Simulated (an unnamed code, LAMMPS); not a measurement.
# Amorphous polyacrylonitrile (as short chains C35N11H39) at 300 K (170 atoms): cheaper and dearer calculations compared

Aim: see how far forces, energy, pressure and gap of amorphous polyacrylonitrile (as short chains C35N11H39) at 300 K (170 atoms) move when the settings change, and what each change costs. A setting counts as converged where the r.m.s. difference of forces stays under 1 % of the r.m.s. force.

Main program and level: unnamed code; Kohn-Sham DFT, PBE+D3(BJ), PAW (set soft_2), plane waves.

### Step 1. Starting point

The cell holds 170 atoms: 70 C, 22 N and 78 H. Its edges and angles: a = 12.033 Å, b = 12.033 Å, c = 12.033 Å, α = 90.0°, β = 90.0°, γ = 90.0°. 2 polyacrylonitrile chains of 11 units with methyl end groups placed at random, at 1.17 g/cm³; overlaps pushed apart, then 20 ps at 800 K with MMFF94 bonds, angles, torsions, charges and radii (Halgren, J. Comput. Chem. 17, 490 (1996)) in harmonic and 12-6 forms. Snapshot after 30 ps at 300 K and fixed volume.

Limits known from the start: The network of contacts between molecules at the start is that of the classical potential that made the cell, and needn't be the one that DFT or experiment would give. The density was typed from a rule of thumb and may lie off the real one at this temperature. Only the Γ point is sampled, in a cell whose shortest periodic width is 12 Å.

### Step 2. The classical run that made the cell

A classical potential supplies the starting structure, since it reaches far longer times than DFT.

This step: classical MD, MMFF94 bonds, angles, torsions, charges and radii (Halgren, J. Comput. Chem. 17, 490 (1996)) in harmonic and 12-6 forms; charges of ions scaled by 0.8 (LAMMPS 22 Jul 2025 - Update 4).

The input, in.lmp:

```
# amorphous polyacrylonitrile
units real
atom_style full
boundary p p p
bond_style harmonic
angle_style harmonic
dihedral_style opls
improper_style harmonic
special_bonds lj 0 0 0.5 coul 0 0 0.75
read_data data.lmp
neigh_modify delay 0 every 1 check yes one 4000
comm_modify cutoff 12.0
timestep 0.5
thermo_style custom step time temp pe press density
thermo_modify norm yes
# push overlapping molecules apart
pair_style soft 2.6
pair_coeff * * 0.0
variable a equal ramp(1,60)
fix ad all adapt 1 pair soft a * * v_a
velocity all create 800 890132 mom yes dist gaussian
fix lim all nve/limit 0.03
fix lan all langevin 800 800 50 890133 zero yes
thermo 1000
run 3000 post no
unfix ad
pair_style lj/cut/coul/long 9.0
pair_modify mix arithmetic tail yes
pair_coeff 1 1 0.0678 3.3680   # C
pair_coeff 2 2 0.0678 3.5530   # C
pair_coeff 3 3 0.0721 3.3270   # N
pair_coeff 4 4 0.0216 2.5400   # H
kspace_style pppm 1.0e-4
thermo 100
# [... 16 lines left out ...]
compute msd all msd com yes
thermo 7500
fix md all nvt temp 300 300 100
run 30000 post no
print "== T300: mean square displacement over the hold $(c_msd[4]:%.2f) A^2"
unfix md
uncompute msd
write_dump all custom T300.dump id type xs ys zs modify sort id
```

Command:

```sh
$ lmp -in in.lmp -log none -nocite
```

Numbers of over 12 decimals in the logs are rounded to 6 here.

Output:

```text
LAMMPS (22 Jul 2025 - Update 4)
Reading data file ...
  orthogonal box = (0 0 0) to (12.03282 12.03282 12.03282)
  170 atoms
  orthogonal box = (0 0 0) to (12.03282 12.03282 12.03282)
  168 bonds
  310 angles
  414 dihedrals
   Step          Time           Temp          PotEng         Press         Density
         0   0              800            1.2794433     -14371.269      1.1699984
      1000   500            692.56727      3.6760405      14233.225      1.1699984
      2000   1000           620.95093      3.5406776      24190.784      1.1699984
      3000   1500           663.57225      3.3461681      38556.071      1.1699984
PPPM initialization ...
  G vector (1/distance) = 0.27949273
  grid = 6 6 6
  estimated relative force accuracy = 3.2540984e-05
   Step          Time           Temp          PotEng         Press         Density
[... 14 lines left out ...]
      2000   1000           652.34913      1.4879712      22350.62       1.1699984
   Step          Time           Temp          PotEng         Press         Density
      2000   1000           652.34913      1.4879712      22350.62       1.1699984
[... 5 lines left out ...]
   Step          Time           Temp          PotEng         Press         Density
[... 4 lines left out ...]
   Step          Time           Temp          PotEng         Press         Density
[... 2 lines left out ...]
     52500   51500          282.0458      -0.10756254     19480.61       1.1699984
     60000   59000          312.13034     -0.016518661    11976.516      1.1699984
     67500   66500          294.8629      -0.03198611     5734.8758      1.1699984
     72000   71000          355.32796     -0.095233998    15845.025      1.1699984
== T300: mean square displacement over the hold 0.45 A^2
```

The input also reads data.lmp (atoms, bonds and types; not printed here).

### Step 3. Plane-wave single point

This run is the reference for what follows, at a cutoff of 420 eV.

The input, input.yaml:

```yaml
crystal:
  lattice:
    - [12.03282, 0.0, 0.0]
    - [0.0, 12.03282, 0.0]
    - [0.0, 0.0, 12.03282]
  atoms:
    - { symbol: C, position: [0.8422, 0.82161, 0.23676] }
    - { symbol: C, position: [0.88889, 0.94285, 0.23257] }
    - { symbol: C, position: [0.96467, 0.96891, 0.32748] }
    - { symbol: C, position: [0.90955, 0.92993, 0.4274] }
    - { symbol: "N", position: [0.86523, 0.90922, 0.51165] }
    - { symbol: C, position: [0.99108, 0.09202, 0.356] }
    - { symbol: C, position: [0.04419, 0.15719, 0.2594] }
    - { symbol: C, position: [0.96657, 0.167, 0.16119] }
    - { symbol: "N", position: [0.90572, 0.18394, 0.08952] }
    - { symbol: C, position: [0.0841, 0.27637, 0.28981] }
    - { symbol: C, position: [0.15731, 0.2728, 0.38978] }
    - { symbol: C, position: [0.09171, 0.29816, 0.4888] }
    - { symbol: "N", position: [0.03173, 0.31675, 0.56128] }
    - { symbol: C, position: [0.25777, 0.35494, 0.37488] }
    - { symbol: C, position: [0.22619, 0.46826, 0.42588] }
    - { symbol: C, position: [0.23741, 0.46836, 0.55006] }
    - { symbol: "N", position: [0.24761, 0.47783, 0.64472] }
    - { symbol: C, position: [0.31103, 0.5537, 0.37774] }
    - { symbol: C, position: [0.29011, 0.67288, 0.41677] }
    - { symbol: C, position: [0.1792, 0.71005, 0.38969] }
    - { symbol: "N", position: [0.08715, 0.73378, 0.3791] }
    - { symbol: C, position: [0.37839, 0.73762, 0.35787] }
    - { symbol: C, position: [0.39324, 0.85208, 0.4029] }
    - { symbol: C, position: [0.30696, 0.92723, 0.3602] }
    - { symbol: "N", position: [0.24293, 0.98132, 0.31096] }
    - { symbol: C, position: [0.51597, 0.88631, 0.38404] }
    - { symbol: C, position: [0.54856, 0.95118, 0.28497] }
    - { symbol: C, position: [0.52256, 0.88064, 0.18778] }
    - { symbol: "N", position: [0.49441, 0.82883, 0.11059] }
    - { symbol: C, position: [0.49846, 0.06584, 0.2659] }
    - { symbol: C, position: [0.56646, 0.14373, 0.20004] }
    - { symbol: C, position: [0.6612, 0.18287, 0.26919] }
    [... 132 atom lines left out ...]
    - { symbol: H, position: [0.13858, 0.24551, 0.89886] }
    - { symbol: H, position: [0.09191, 0.28494, 0.77167] }
    - { symbol: H, position: [0.28625, 0.33008, 0.80064] }
    - { symbol: H, position: [0.33712, 0.17224, 0.94196] }
    - { symbol: H, position: [0.42976, 0.19695, 0.82883] }
    - { symbol: H, position: [0.34699, 0.08457, 0.8199] }
kpoints:
  mp_grid: { grid: [1, 1, 1] }
hamiltonian:
  xc: pbe
  dispersion: d3bj
scf:
  occupations: { method: fixed }
output:
  forces: true
  stress: true
  populations: intrinsic
  dos:
    method: { smearing: { sigma: 0.15 } }
    de: 0.1
    projected: { site_lists: { C: [C], H: [H], "N": ["N"] } }
  eigenvalues: true
  write_density: true
  write_potential: true
  volumetric_format: npy
  elf: true
```

Command:

```sh
$ dft run input.yaml --threads 8 --pin off --max-ram 15872MiB --backend cpu --events-out ev --progress --plain --runs-dir out
```

Output:

```text
Engine: dft, x86_64-unknown-linux-gnu
Pseudopotentials: kind: paw
Pseudopotential: C, paw, valence charge 4, recommended cutoff 420 eV (normal), C.paw
Pseudopotential: N, paw, valence charge 5, recommended cutoff 420 eV (normal), N.paw
Pseudopotential: H, paw, valence charge 1, recommended cutoff 420 eV (normal), H.paw
[... 5 lines on functional and potentials left out ...]
Crystal: 170 atoms, lattice volume = 1742.217 Å³
Basis set: ecut = 420 eV, 34049 PW (Γ), exchange–correlation on 162×162×162 points (8 copies of the dense FFT grid, shifted against one another)
Bands: 404, of which v1, the nominal top of the filled ones, is band 234 counted from 1 (233 counted from 0)
Symmetry: 1 space group operations
Space group: P1 (ITA 1), of the structure as read, at distance tolerance 1.2e-4 Å
k-points: 1
[... 7 lines on functional and potentials left out ...]
Initial density: superposition of atomic densities (neutral atoms: chi_scale 0, normalization atom), corrected by the library's trained network
Initial wavefunctions: pseudopotential atomic-orbital guess
Functional: x = pbe(κ = 0.804, μ = 0.219515), c = pbe(β = 0.066725)
SCF iter   1: F=—  HF=-27249.953728 eV  |F-HF|=—  |Δ(HF+E_count)|=         —  Δρ=5.31e-3  dr2=1.07e0  ethr=1.77e-3  ⟨swp⟩=5.0  Hψ=1404  notcnv=0  defer=166
preconditioner: auto → Resta (q_TF=auto, 2.192 Å⁻¹)  ε∞=2.6  [insulator: Δε(μ)=5.698 eV  Ē_g=15.110 eV  n_scr=304 (ndim 8)  ℏωp=19.2 eV  f_vac=0.186  ε∞_Penn≈2.6]
SCF iter   2: F=—  HF=-27249.787711 eV  |F-HF|=—  |Δ(HF+E_count)|=   1.66e-1  Δρ=2.98e-3  dr2=2.38e-1  ethr=2.29e-4  ⟨swp⟩=3.0  Hψ=705  notcnv=0  defer=167
SCF iter   3: F=—  HF=-27249.760176 eV  |F-HF|=—  |Δ(HF+E_count)|=   2.75e-2  Δρ=1.73e-3  dr2=9.70e-2  ethr=5.08e-5  ⟨swp⟩=3.0  Hψ=480  notcnv=0  defer=168
SCF iter   4: F=—  HF=-27249.743986 eV  |F-HF|=—  |Δ(HF+E_count)|=   1.62e-2  Δρ=6.23e-4  dr2=1.12e-2  ethr=2.07e-5  ⟨swp⟩=3.0  Hψ=466  notcnv=0  defer=168
SCF iter   5: F=—  HF=-27249.742051 eV  |F-HF|=—  |Δ(HF+E_count)|=   1.94e-3  Δρ=2.82e-4  dr2=1.79e-3  ethr=2.38e-6  ⟨swp⟩=2.0  Hψ=704  notcnv=0  defer=168
SCF iter   6: F=—  HF=-27249.742129 eV  |F-HF|=—  |Δ(HF+E_count)|=   7.82e-5  Δρ=2.25e-4  dr2=1.15e-3  ethr=3.83e-7  ⟨swp⟩=2.0  Hψ=474  notcnv=0  defer=167
SCF iter   7: F=—  HF=-27249.741974 eV  |F-HF|=—  |Δ(HF+E_count)|=   1.55e-4  Δρ=4.00e-5  dr2=3.02e-5  ethr=2.46e-7  ⟨swp⟩=2.0  Hψ=471  notcnv=0  defer=164
SCF iter   8: F=—  HF=-27249.744850 eV  |F-HF|=—  |Δ(HF+E_count)|=   2.88e-3  Δρ=1.95e-5  dr2=7.89e-6  ethr=6.45e-9  ⟨swp⟩=2.0  Hψ=633  notcnv=0  defer=165
SCF iter   9: F=—  HF=-27249.744851 eV  |F-HF|=—  |Δ(HF+E_count)|=   5.32e-7  Δρ=1.09e-5  dr2=2.44e-6  ethr=1.69e-9  ⟨swp⟩=2.0  Hψ=475  notcnv=0  defer=165
SCF iter  10: F=—  HF=-27249.744851 eV  |F-HF|=—  |Δ(HF+E_count)|=   8.54e-8  Δρ=2.58e-6  dr2=1.40e-7  ethr=5.21e-10  ⟨swp⟩=2.0  Hψ=470  notcnv=0  defer=165
SCF iter  11: F=-27249.744851 eV  HF=-27249.744851 eV  |F-HF|=1.03e-8  |Δ(HF+E_count)|=   7.42e-8  Δρ=1.27e-6  dr2=3.58e-8  ethr=2.14e-11  ⟨swp⟩=22.0  Hψ=3780  notcnv=0
SCF 1 converged in 11 iterations: F = -27249.744851 eV  dr2 = 3.58e-8
  greatest PAW one-centre occupation: 0.846 electrons in one spin orbital (limit 2), on the N atom at site 105 (counted from 0), in its partial waves of l = 0
WARN: The input density's exchange-correlation potential varies sharply where the density is thin. Do not read a vacuum level from v_tot or v_xc, or from such a field of the output density. On a cell that repeats whose density bears no net charge and no dipole along the vacuum's axis use v_es (v_loc + v_h of the components); [...]
SCF converged after 11 iterations
Free energy (F): -27249.744851 eV
Harris-Foulkes:  -27249.744851 eV  (|F-HF|=1.03e-8)
Internal energy: -27249.744851 eV  (E = F + TS)
E sigma→0 (E₀):  -27249.744851 eV
Fermi energy:    -1.153539 eV
--- Per-component energies (eV) ---
  E_band       = -3260.634417
  E_kinetic    = 10250.251650
  E_local      = -30048.954316  (includes V_loc(G=0)·N_el)
  E_nonlocal   = 3104.143031
  E_hartree    = 10541.319275
  E_xc         = -5349.675118
  E_vxc        = -6692.953481  (∫ρ·V_xc dr)
  E_paw        = -9800.960579  (= ΣΔE_a)
  E_vpaw       = -955.655883  (= ΣTr[D̂ρ^β])
  E_aug_tail   = -0.105485  (compensation charges beyond the density's cutoff)
  E_ewald      = -5934.042207
  E_disp       = -11.721102  (pairwise vdW)
  E_smearing   = -0.000000  (= −TS)
  E_closure    = 0.000000  (closes the sum)
  Σ components = -27249.744851   (vs F -27249.744851, Δ=0.00e0)
--- Forces (eV/Å), atoms counted from 1 ---
  atom   1  C      0.19283848     0.08262353     1.73206198
  atom   2  C     -1.57810049    -0.33877597    -2.64351555
  atom   3  C      0.04782665     0.00568524     0.57053142
  atom   4  C     -0.24558800    -0.49426727     1.68838385
  atom   5  N      0.35291658     0.12086528    -0.84063605
  atom   6  C     -0.19520163    -0.35139161    -0.09364564
  atom   7  C     -0.41285387    -0.10579268    -0.65320408
  atom   8  C      1.57287475    -0.08822149     2.20015888
  atom   9  N     -0.89515262     0.10244131    -1.15738889
  atom  10  C     -1.41550760    -1.38650500    -0.83229055
  atom  11  C      1.71837627    -0.08831126    -0.02133577
  atom  12  C      0.58302357    -0.68776289    -0.88928840
  atom  13  N     -0.64602685     0.27155327     0.69891357
  atom  14  C     -2.42497717     0.30804885    -0.35015776
[...]
atom 169  H      0.44395292    -0.14311642     0.33352124
  atom 170  H     -0.45848493    -1.33884314    -0.33202415
  max |Σ_I F_I| component: 6.08e-5 eV/Å
--- Stress (GPa, compression-positive) ---
        2.211563       0.629892       0.725092
        0.629891       3.770946      -0.129558
        0.725092      -0.129558       1.888712
  P = ⅓ Tr σ = 2.6237 GPa (26.237 kbar)
--- Band table (eV) ---
  k-point 0: bands = ["-17.6925", "-17.5247", "-17.4869", "-17.3414", [... 388 levels ...], "11.1886", "11.2133", "11.2309", "11.2856", "11.3090", "11.3310", "11.3504", "11.4304", "11.4526", "11.4847", "11.5169", "11.5278"]
--- intrinsic populations: 170 sites ---
  site symbol       q [e]
     0      C      4.5258
     1      C      4.2976
     2      C      4.1696
[...]
169      H      0.8297
  spilling = 0.000000 (of n_electrons = 468.000000)
```

Wall time 11 s (8 threads of Intel Xeon Platinum 8488C (Sapphire Rapids), shared host); peak memory 2.3 GiB; 72 s of CPU time.

The column dr2 measures how far the density is from self-consistency, as an energy; F and HF (Harris–Foulkes) agree once it is small.

The program notes that the exchange-correlation potential is rough where the density is thin.

The run gave:

```yaml
free_energy: -27249.7449 eV
free_energy_per_atom: -160.2926 eV/atom
scf_cycles: 11
pressure: 2.624 GPa
r_m_s_force_component: 0.9666 eV/Å
longest_force: 4.916 eV/Å
fermi_energy: -1.154 eV
spacing_of_highest_filled_and_lowest_empty_level: 5.208 eV
```

The r.m.s. force component of 0.97 eV/Å and the pressure of 2.6 GPa set the scale for the differences below.

### Step 4. Support functions high

The cell is solved in localised support functions.

This step: Kohn-Sham DFT, PBE+D3(BJ), PAW (set soft_2), localised support functions (high) (unnamed code).

input.yaml, the sections that differ from step 3:

```yaml
scf:
  occupations: { method: fixed }
  eigensolver: { kind: { support_functions: { accuracy: high } } }
  max_iter: 150
output:
  forces: true
  stress: true
  populations: true
  dos:
    method: { smearing: { sigma: 0.1 } }
    de: 0.1
    projected: { site_lists: { C: [C], H: [H], "N": ["N"] } }
  eigenvalues: true
# crystal, kpoints, hamiltonian: as in step 3
```

Output:

```text
Warning: scf.eigensolver.kind.support_functions: disabling space-group detection — the functions' gradient is summed over unrotated k-points, so no spatial operation reduces the k-mesh or symmetrises the density; time reversal is kept, so that k and −k are solved as one point where they differ and the mesh holds both, and exact exchange and, on two spinor components, a DFT+U term hold to it where the run has them: [...]
settings of this run that can trade accuracy for cost: scf.eigensolver.kind.support_functions [...]
[...]
Crystal: 170 atoms, lattice volume = 1742.217 Å³
Basis set: ecut = 420 eV, 34049 PW (Γ), exchange–correlation on 180×180×180 points (8 copies of the dense FFT grid, shifted against one another)
Bands: 281, of which v1, the nominal top of the filled ones, is band 234 counted from 1 (233 counted from 0)
Symmetry: 1 space group operations
k-points: 1
[...]
SCF iter   1: F=—  HF=-27294.601242 eV  |F-HF|=—  |Δ(HF+E_count)|=         —  Δρ=1.10e-1  dr2=2.27e2  ethr=1.00e-1
[...]
SCF iter  18: F=—  HF=-27250.385784 eV  |F-HF|=—  |Δ(HF+E_count)|=   2.38e-4  Δρ=6.93e-7  dr2=1.56e-8  ethr=9.18e-12  κ⁻¹=8.9e-5(r=7)
SCF iter  19: F=-27250.385938 eV  HF=-27250.385938 eV  |F-HF|=2.82e-9  |Δ(HF+E_count)|=   1.55e-4  Δρ=4.44e-7  dr2=5.64e-9  ethr=3.33e-12
SCF 1 converged in 19 iterations: F = -27250.387618 eV  dr2 = 5.64e-9
[...]
output.dos: on the support functions the solved levels are converged up to 6.467 eV from the Fermi level, so that the curves end at 5.863 eV, below the run's highest bands: a larger scf.n_extra_bands or scf.max_iter (beside forces or a stress its default or more) can extend them
SCF converged after 19 iterations
Stability not checked: this state was not tested for a lower state beside it, because the mixer in use, unlike msr1, does not test its closes by its own steps (another_mixer; see scf.mixing.algorithm and scf.lower_state_search)
Free energy (F): -27250.387618 eV
[...]
Internal energy: -27250.387618 eV  (E = F + TS)
E sigma→0 (E₀):  -27250.387618 eV
Fermi energy:    -1.154117 eV
[...]
Σ components = -27250.387618   (vs F -27250.387618, Δ=0.00e0)
--- Forces (eV/Å), atoms counted from 1 ---
  atom   1  C      0.18804261     0.07163419     1.73376049
  atom   2  C     -1.58084947    -0.33044018    -2.65274694
  atom   3  C      0.05489423    -0.00110927     0.57039474
  atom   4  C     -0.25095765    -0.49671769     1.69942920
[...]
atom 170  H     -0.45767475    -1.32856482    -0.32863247
  max |Σ_I F_I| component: 6.23e-4 eV/Å
--- Stress (GPa, compression-positive) ---
        2.181219       0.639568       0.723856
        0.639567       3.742801      -0.129348
        0.723856      -0.129348       1.844339
  P = ⅓ Tr σ = 2.5895 GPa (25.895 kbar)
--- Band table (eV) ---
[...]
--- Löwdin populations: 170 sites ---
  site symbol       q [e]
     0      C      4.4627
     1      C      4.2487
     2      C      4.1191
[...]
169      H      0.8178
  spilling = 0.011984 (of n_electrons = 468.000000)
[...]
```

Wall time 2.2 min (8 threads); peak memory 5.6 GiB.

The program notes that the band table was not solved further than the SCF left it and it switched symmetry off.

Keys that differ from the reference: support_functions.accuracy = "high" and scf.max_iter = 150.

Forces differ from the reference by 6.5 meV/Å r.m.s., 0.68 % of their size, within a tolerance of 1 %; the energy by -3.8 meV/atom and the pressure by -0.034 GPa. It took 2.2 min and 19 cycles; the reference's time can't be set against it, since the two runs asked for unlike analyses.

(Part 1 of 3 ends here.)

[Logs are printed without paths, hosts, clocks, repeated set-up lines and the standing remarks that a program may print on its own settings, such as how far it seeks lower states.]

[Hosts, paths, dates, database ids (printed as entryN), source tags and the programs' standing remarks are cut or masked in the printed files.]

[The MMFF94 radii named for the starting cell were scaled by 0.96; in molecules described by MMFF94, hydrogen bound to N, O or S took a small fixed 12-6 site in their place.]
